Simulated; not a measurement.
# Charge state −2 of Zn_Si in SiO2 (P3_121), part 2 of 2

One charge state (−2) of a substitutional impurity in SiO2 (P3_121), run in a cell of 72 host atoms with 1 Si taken out and 1 Zn put in.

Plane-wave PAW DFT, r2SCAN; relaxation and single points of a defect supercell at fixed charge in a uniform background.

So far: The starting structure; Geometry, r2SCAN.

## Step 3: Single point

Level of this step: plane-wave PAW DFT, r2SCAN; single point of a charged defect supercell on the structure relaxed with r2SCAN; PAW set soft_1.

The relaxed structure is kept and the sampling changed to a 2×2×2 shifted mesh. This run also reports how far each state near the gap is spread.

The sampling is now a 2×2×2 shifted mesh.

File qm2.point/input.yaml:

```yaml
crystal:
  checkpoint: "../qm2.relax.run"
  host: checkpoint
total_charge: -2
basis:
  ecutwfc: 500
  xc_grid: 2
hamiltonian:
  xc: r2scan
  pseudopotentials: { kind: paw, paw: { folder: soft_1 } }
kpoints:
  mp_grid: { grid: [2, 2, 2], shift: [0.5, 0.5, 0.5] }
scf:
  occupations: { method: fermi_dirac, width: 0.01 }
  max_iter: 100
output:
  forces: true
  eigenvalues: true
  charged_corrections:
    epsilon: [2.49, 2.49, 2.52]
    static_epsilon: [4.64, 4.64, 4.86]
    defect_position: [0.265514, 0.265514, 0.5]
  eigenstates: { localisation: true }
  populations: true
  band_densities: [{ bands: [v1, v1] }, { bands: [c1, c1] }]
  write_density: true
  write_potential: true
  volumetric_format: npy
  elf: true
checkpoint:
  read: "../qm2.relax.run"
  write: "../qm2.point.run"
  compress: false
  write_wavefunctions: false
  write_every: 100000
```

Launch:

```bash
dft run input.yaml --threads 4 --pin off --max-ram 15073MiB --backend cpu --events-out ev --progress --plain --runs-dir out
```

Numbers of over 12 decimals in the logs are rounded to 6 here.

Log:

```text
[...]
crystal.checkpoint: the structure is that of <dir>, a `relax` run, at its step 9: its result, under r2scan at a charge of -2 e; 72 atoms read, 0 with a starting moment; crystal.structure_sha256 for this input is
[...]
Crystal: 72 atoms, lattice volume = 908.797 Å³
Basis set: ecut = 500 eV, 23025 PW (Γ), exchange–correlation on 144×144×160 points (8 copies of the dense FFT grid, shifted against one another)
Bands: 269, of which v1, the nominal top of the filled ones, is band 197 counted from 1 (196 counted from 0)
Symmetry: 1 space group operations
[...]
k-points: 4 of 8 (time reversal used)
[...]
Stability of the state it starts from, as read at its close in the unpolarized treatment: not read negative (Ritz values of 1 − χ₀K, real part plus size of imaginary part, from 0.99 to 1.5, by its mixing steps under no symmetry)
[...]
SCF iter   4: F=-45392.829525 eV  HF=-45392.829525 eV  |F-HF|=8.69e-9  |Δ(HF+E_count)|=   4.39e-8  Δρ=2.22e-6  dr2=4.38e-8  dr2_τ=2.37e-9  ethr=2.54e-11  ⟨swp⟩=13.0  Hψ=8716  notcnv=0
SCF 1 converged in 4 iterations: F = -45392.829525 eV  dr2 = 4.38e-8
[...]
SCF converged after 4 iterations
Free energy (F): -45392.829525 eV
[...]
Internal energy: -45392.829525 eV  (E = F + TS)
E sigma→0 (E₀):  -45392.829525 eV
Fermi energy:    6.364578 eV
[...]
--- Forces (eV/Å), atoms counted from 1 ---
  atom   1  Si    -0.00142362    -0.00205340    -0.00049360
  atom   2  Si     0.00073244    -0.00430458     0.00343532
  [... 1 atom left out ...]
  atom   4  O      0.00182506    -0.00328568     0.00148035
  [... 4 atoms left out ...]
  atom   9  O      0.00023909    -0.00107783    -0.00383122
  atom  10  Zn    -0.00009548    -0.00052072     0.00070696
  [... 1 atom left out ...]
  atom  12  Si    -0.00413193    -0.00057941    -0.00293416
  [... 1 atom left out ...]
  atom  14  O     -0.00112019    -0.00042318     0.00286657
  [... 1 atom left out ...]
  atom  16  O     -0.00329792     0.00016599    -0.00235578
  [... 13 atoms left out ...]
  atom  30  Si    -0.00011170    -0.00235529    -0.00486468
  [... 1 atom left out ...]
  atom  32  O      0.00008504    -0.00151444     0.00021830
  [... 5 atoms left out ...]
  atom  38  Si    -0.00126316    -0.00139136     0.00564269
  [... 34 atoms left out ...]
  max |Σ_I F_I| component: 2.51e-3 eV/Å
[...]
F Makov-Payne    = n/a  (the rows are of the electrons' constant alone; dft place-levels tells what screens the charge)
[...]
--- Band table (eV) ---
[...]
[... further k-points left out ...]
--- Löwdin populations: 72 sites ---
  site symbol       q [e]
     0     Si      2.2093
     1     Si      2.2770
  [... 1 atom left out ...]
     3      O      6.9775
  [... 4 atoms left out ...]
     8      O      6.9800
     9     Zn     10.4291
  [... 1 atom left out ...]
    11     Si      2.2771
  [... 1 atom left out ...]
    13      O      6.9801
  [... 1 atom left out ...]
    15      O      6.9775
  [... 13 atoms left out ...]
    29     Si      2.2759
  [... 1 atom left out ...]
    31      O      6.8016
  [... 5 atoms left out ...]
    37     Si      2.2759
  [... 34 atoms left out ...]
  spilling = 0.013476 (of n_electrons = 394.000000)
--- Band densities, each state counted as filled ---
  window                                       electrons  max residual (eV)  cut levels
  bands: [v1, v1]                               2.000000             3.2e-9           0
  bands: [c1, c1]                               2.000000             8.1e-5           0
```

Elapsed: 87 s, on 4 threads of Intel Xeon Platinum 8259CL at 2.50GHz (Skylake/Cascade Lake), shared host; peak memory 5.7 GiB.

In the SCF lines HF is the Harris–Foulkes energy and dr2 the Hartree energy of the density residual, in eV; the loop may stop once dr2 is under the threshold and the program's other checks hold. Hψ counts applications of the Hamiltonian.

Under r2SCAN at a 2×2×2 shifted mesh the largest force component on this structure is 0.01 eV/Å.

From eigenstates.tsv, first k-point; energies on the run's zero. The participation number counts the atoms that a state is spread over, of 72; bands count from 0.

| spin | band | energy (eV) | occupation | participation | largest share on | share |
| --- | --- | --- | --- | --- | --- | --- |
| both | 191 | 3.003 | 2.00 | 7.5 | O9 | 0.17 |
| both | 192 | 3.156 | 2.00 | 5.3 | O16 | 0.28 |
| both | 193 | 3.338 | 2.00 | 6.4 | O9 | 0.24 |
| both | 194 | 3.462 | 2.00 | 6.7 | Zn10 | 0.21 |
| both | 195 | 3.723 | 2.00 | 6.3 | Zn10 | 0.24 |
| both | 196 | 3.785 | 2.00 | 6.2 | Zn10 | 0.25 |
| both | 197 | 9.368 | 0.00 | 64.0 | O61 | 0.03 |
| both | 198 | 10.096 | 0.00 | 54.1 | O18 | 0.04 |
| both | 199 | 10.111 | 0.00 | 55.7 | O25 | 0.04 |
| both | 200 | 10.300 | 0.00 | 62.1 | O50 | 0.03 |
| both | 201 | 10.830 | 0.00 | 58.9 | O27 | 0.03 |

Under r2SCAN at the first k-point of a 2×2×2 shifted mesh, the highest filled state is spread over 6 of 72 atoms, and the lowest empty one, 5.58 eV above it, is spread over 64 of 72 atoms.

Löwdin populations of the atoms near the centre, and their excess over far atoms of the same element, which can also hold differences between inequivalent host sites (the log counts sites from 0):

```
atom  distance from the centre (Å)  electrons  excess
Zn10                          0.17     10.429       -
 O16                          1.82      6.977   0.177
  O4                          1.83      6.977   0.177
  O9                          2.00      6.980   0.180
 O14                          2.01      6.980   0.180
Si12                          2.99      2.277   0.064
 Si2                          3.00      2.277   0.064
Si38                          3.15      2.276   0.063
```

Smooth density of the highest filled band in the ac plane at fractional y = 0.266, through the centre, with atoms of Si and O and Zn within 0.45 Å of it.

Ten steps, logarithmic in the rise over the least value, from '_' (0.0 Å⁻³) to '@' (1.0 Å⁻³), each cell a mean:
```
________________________________________________________
________________________________________________________
________________________________________________________
________________________________________________________
________________________________________________________
________________________________________________________
________________________________________________________
______________....______________________________________
______________....______________________________________
________________..______________________________________
__________..::++**--____________________________________
__________::++@@@@++..::--..____________________________
____________==%%%%**::++##++__..________________________
______..::::::--::__::++**==__..________________________
____..--++**==..____..::--..__..______..________________
____..::++**==::________________________________________
______..::::::__________________________________________
________________________________________________________
________________________________________________________
________________________________________________________
________________________________________________________
________________________________________________________
________________________________________________________
________________________________________________________
```
Columns run along a (9.8 Å), rows up along c (10.8 Å). Atoms in or near the plane, at fractional coordinates: Si at (0.27, 0.00), Si at (0.01, 0.33), O at (0.48, 0.45), Zn at (0.28, 0.50), Si at (0.01, 0.83), O at (0.13, 0.90), O at (0.43, 0.93), Si at (0.77, 0.00), Si at (0.52, 0.34), O at (0.94, 0.44), Si at (0.78, 0.49), Si at (0.49, 0.83), O at (0.93, 0.93).

Smooth density of the lowest empty band in the ac plane at fractional y = 0.266, through the centre, with atoms of Si and O and Zn within 0.45 Å of it.

Ten steps, logarithmic in the rise over the least value, from '_' (0.02 × 1e-2 Å⁻³) to '@' (2.39 × 1e-2 Å⁻³), each cell a mean:
```
::==--::::::--====::++####----====--------====..++%%##--
::--::==##**::====..##@@@@++--==--::++==..====..##@@@@==
--==::++%%##----==::--**++::==++--==##**::--==::==##**::
======::----..--====----==========::--::::==++==----====
--==++++--::--====++++****++----==------==++++++++****++
::--==++====--====++++++++==....::--==++++++********++==
....--====--------========::......--==++++++++++++++==::
....::----::::..::----==--::____..--==++++====++++====::
----------::......----------::::--========----========--
------==----::::----====--------========------==========
----==========----====--::..::--====++++======++++==--::
..--======++--====----..::::__::--==++++++======--::::..
__::--======--------..==####--..----======----::--##%%++
..----::......::==--..==####==..::....::..::==::==%%@@**
::==--..--==::..----::..::::__::--..++**++..--::..==++::
--==--..==++::__::========--::----::--++--__::----::----
------::....__::--====++++++----==--::....::--==========
..::------------==========--::..::--==================::
....::--================--........--================::__
__..--==================--::....::--================--..
----==++++====----====++====----====++++========++====--
++++++++++++======++++++++++++++++++++++++++++++++++++++
++++++++****++==++++++======++++**********++******++====
==++++++++**++====++--....::==++++++****++==++++==::..::
```
Columns run along a (9.8 Å), rows up along c (10.8 Å). Atoms in or near the plane, at fractional coordinates: Si at (0.27, 0.00), Si at (0.01, 0.33), O at (0.48, 0.45), Zn at (0.28, 0.50), Si at (0.01, 0.83), O at (0.13, 0.90), O at (0.43, 0.93), Si at (0.77, 0.00), Si at (0.52, 0.34), O at (0.94, 0.44), Si at (0.78, 0.49), Si at (0.49, 0.83), O at (0.93, 0.93).

Electrostatic potential energy in the ac plane at fractional y = 0.266, through the centre, with atoms of Si and O and Zn within 0.45 Å of it. With pseudopotentials it is smooth inside the atoms' cores, unlike the true potential.

Values in eV, 13 rows by 16 columns, each cell a mean:
```
  5   5  -7 -20 -22 -17 -28 -15   4   6  -2 -19 -22 -19 -28 -15
-22 -14 -20  -6   5   5 -10 -21 -24 -11 -13  -2   4   4 -11 -21
-24 -17   4   9  10   9   3 -19 -26 -12   5   9   9   8   3 -21
 -1   4   9  11  11  10   8   4  -2   4   8   9   9   9   8   3
 10  10  10  10   9  10  10  10  10   9   9   8   8   8   9  10
 11  10   9  -3 -15  -4   9  11  11  10   7  -2 -14  -7   6  10
  8   9   7 -21 -33 -23   0 -13   3   9   4 -20 -18 -25 -15 -12
 -8   1   4  -1  -6   2   1 -21 -16  -4  -2 -13 -13  -6 -19 -26
-28 -21  -3   1  10  10   6 -17 -23 -25  -5  -4   8   8   5 -16
-15  -5   7  10  11  10   8   0 -13  -5   6   9  10   9   7  -3
  6   8   9  10  10  10   9   9   6   8   9   9   9   9   9   8
 10   9   7   3   0   4   8  10  10   9   7   4   1   5   8  10
  9   8   2 -21 -21 -18   4   9   9   8   2 -20 -21 -17   4   9
```
Columns run along a (9.8 Å; values clipped at the 3rd and 97th percentile), rows up along c (10.8 Å). Atoms in or near the plane, at fractional coordinates: Si at (0.27, 0.00), Si at (0.01, 0.33), O at (0.48, 0.45), Zn at (0.28, 0.50), Si at (0.01, 0.83), O at (0.13, 0.90), O at (0.43, 0.93), Si at (0.77, 0.00), Si at (0.52, 0.34), O at (0.94, 0.44), Si at (0.78, 0.49), Si at (0.49, 0.83), O at (0.93, 0.93).

From the caveats of place-levels on the r2SCAN run of this state at a 2×2×2 shifted mesh, each cut to its opening words:

- charge −2: it parts from the run at its places by a charge that spreads by about 2.3 Å along one vector (1.9 Å or more is wide), by its potential at epsilon [2.49, 2.49, [...]
- charge −2: its alignment with the host at atomic sites is doubtful: the mean over the far sites moves by -0.1075 eV from their farther parts to their nearer, more than [...]
- charge −2: its displacements don't fall off away from the defect: farther atoms stand 0.074 Å off the host's places

## Step 4: Summary of results

* charge: −2
* total moment: none, the run has no spin polarisation
* energy gained in the first finished relaxation of this state as set up: 9.69 eV, from the randomly displaced start
* largest displacement from the ideal sites: 0.48 Å
* neighbours of Zn10: O 1.90, O 1.90, O 1.92, O 1.92, Si 3.08, Si 3.08, Si 3.10, Si 3.10 Å
* move of Zn10 off its site: 0.17 Å
* highest filled state at the first k-point: spread over 6 of 72 atoms
* lowest empty state at the first k-point: 5.58 eV above it, spread over 64 of 72 atoms

In words: At charge −2 the cell relaxes by 9.69 eV from its start (a figure that depends in part on that start) in its first finished relaxation; after the last one (r2SCAN) atoms stand up to 0.48 Å from the ideal sites; at the first k-point the highest filled state is spread over 6 of 72 atoms and the lowest empty one lies 5.58 eV above it. place-levels (r2SCAN) holds charge −2 at 0 μB, and puts (−1/−2) at 2.75 eV above the valence top, with a gap of 6.60 eV. The energy fell by 9.689 eV from the randomly displaced start; against the sites as typed, O9 ends farthest off, by 0.48 Å, once the mean shift is taken out. Against a neutral run at the same places, place-levels reads the difference in charge as wide (2.31 Å where it is widest against the cell, wide from 1.88 Å); the carrier so read can be that of either run. What this leaves open: r2SCAN makes the gap too small and tends to spread out bound carriers.

[Logs are printed without paths, hosts, clocks, repeated set-up lines and the standing remarks that a program may print on its own settings, such as how far it seeks lower states.]

[Hosts, paths, dates, database ids (printed as entryN), source tags and the programs' standing remarks are cut or masked in the printed files.]

[A defect's name tells the site on which it was built; relaxed atoms can leave that site.]

[For some hosts the program warned that the k-mesh of the response run may be too coarse for force constants and the static dielectric constant; such warnings are not shown here.]
